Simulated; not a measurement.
# How Te absorbs and reflects light

Wanted: where Te starts to absorb, how strongly, and its refractive index. The cell comes from an older database entry, whose edges can differ from later determinations, mostly by under a per cent.

Calculated with an electronic-structure code; DFT, PBE, plane-wave PAW, default files, scalar-relativistic, independent-particle optical response without local fields.

The database entry behind the starting cell differs from later determinations by our own check (inner coordinate of an old entry), so it need not match the best structure at ambient conditions.

### 1. Starting point

Symmetry: P3_121, No. 152, trigonal system. The conventional cell has a = 4.454 Å, b = 4.454 Å, c = 5.924 Å, α = 90.00°, β = 90.00°, γ = 120.00°. Te has 2 Te at 2.86 Å nearest.

Coordinates:

```cif
data_structure
_symmetry_space_group_name_H-M 'P3_121'
_symmetry_Int_Tables_number 152
_cell_length_a 4.4540
_cell_length_b 4.4540
_cell_length_c 5.9240
_cell_angle_alpha 90.000
_cell_angle_beta 90.000
_cell_angle_gamma 120.000
_cell_volume 101.78
loop_
_atom_site_label
_atom_site_type_symbol
_atom_site_symmetry_multiplicity
_atom_site_Wyckoff_symbol
_atom_site_fract_x
_atom_site_fract_y
_atom_site_fract_z
_atom_site_occupancy
Te1 Te 3 a 0.73100 0.73100 0.00000 1
```

### 2. Ground state and bands

The self-consistent density comes first; it also tells whether there is a gap, which decides the occupations and the need for a Drude term.

This step: DFT, PBE, plane-wave PAW, default files, scalar-relativistic, ground state.

Contents of input.yaml:

```yaml
crystal:
  lattice:
    - [4.454, 0.0, 0.0]
    - [-2.227, 3.8572771485, 0.0]
    - [0.0, 0.0, 5.924]
  atoms:
    - { symbol: Te, position: [0.731, 0.731, 0.0] }
    - { symbol: Te, position: [0.0, 0.269, 0.6666666667] }
    - { symbol: Te, position: [0.269, 0.0, 0.3333333333] }
kpoints:
  mp_grid: { grid: [6, 6, 4] }
  band_path:
    path:
      - [[0.0, 0.0, 0.0], [0.5, 0.0, 0.0], [0.33333333, 0.33333333, 0.0], [0.0, 0.0, 0.0], [0.0, 0.0, 0.5], [0.5, 0.0, 0.5], [0.33333333, 0.33333333, 0.5], [0.0, 0.0, 0.5]]
      - [[0.5, 0.0, 0.5], [0.5, 0.0, 0.0]]
      - [[0.33333333, 0.33333333, 0.0], [0.33333333, 0.33333333, 0.5]]
    npoints: 5
scf:
  occupations: { method: fermi_dirac, width: 0.05 }
  n_extra_bands: 7
hamiltonian:
  xc: pbe
  pseudopotentials: { kind: paw }
output:
  forces: true
  stress: true
  populations: true
  write_bands: true
```

Launch:

```bash
$ dft run input.yaml --threads 4 --pin off --max-ram 8192MiB --backend cpu --events-out ev --progress --plain --runs-dir out
```

Then come: spectrum. Settings of the main run: response mesh 6×6×4, line width 0.1 eV, cutoff 420 eV, Gaussian occupations, smearing width 0.02 eV.

**Question.** What will these runs give for the main peak of Im epsilon, first axis?

At this level (PBE, independent particles) Te has a mean ε∞ = 48.3 and n = 7.26 at 1550 nm (E ∥ x); absorption sets in near 0.3 eV, and Im ε peaks at 1.6 eV (E ∥ x). The gap on the path is direct, 0.19 eV. The absorption coefficient passes 10⁴ cm⁻¹ at 0.29 eV, in the infrared, so it absorbs across the visible.

| Quantity | Value |
| --- | --- |
| gap on the path | 0.191 eV |
| least direct gap on the path | 0.191 eV |
| electronic dielectric constant ε∞, mean over x, y and z (by symmetry where fewer were run) (independent particles) | 48.3 |
| absorption onset, first axis (α over 10⁴ cm⁻¹, or the direct gap if that lies higher) | 0.291 eV |
| main peak of Im epsilon, first axis | 1.62 eV |
| photocurrent from vertical transitions in a film 500 nm thick on a perfect mirror (two passes), AM1.5G, no front reflection, all carriers collected | 68.3 mA/cm² |

Distinct maxima of Im ε, read by a parabola through the highest points, lie at 0.92 eV (32), 1.62 eV (87) and 6.94 eV (8.2) for E ∥ x or y. The static values by axis are 41.51 (xy), 61.82 (z). The f-sum over the summed bands holds 25.8 of the cell's 48 electrons outside the frozen cores, 30 of which lie in bands more than 12 eV below the Fermi level, whose transitions come at higher energies. Up to 14 eV the strength has a mean oscillator energy of 2.4 eV, well above the main peak, so higher transitions carry much of it. In reflection the computed colour is near white: x = 0.313, y = 0.330, luminous reflectivity 77 %. Excitons and phonon-assisted transitions are missing, and so are local fields; PBE gaps are as a rule too small, which pulls the onset down and ε∞ up. In the base run ε includes the program's bounded estimate of what the bands above those summed add. Spin-orbit coupling is left out although heavy atoms are present.

Measured cost of the runs behind these results (PBE, Te, 3 atoms, k-mesh 6×6×4, cutoff 420 eV), all on 4 threads of AMD EPYC (Zen 3), shared host:

| run | dense mesh | wall time |
| --- | --- | --- |
| SCF and bands | – | 9.6 s |
| SCF and optical response | 6×6×4 | 6 min |

[Logs are printed without paths, hosts, clocks, repeated set-up lines and the standing remarks that a program may print on its own settings, such as how far it seeks lower states.]

[Hosts, paths, dates, database ids (printed as entryN), source tags and the programs' standing remarks are cut or masked in the printed files.]
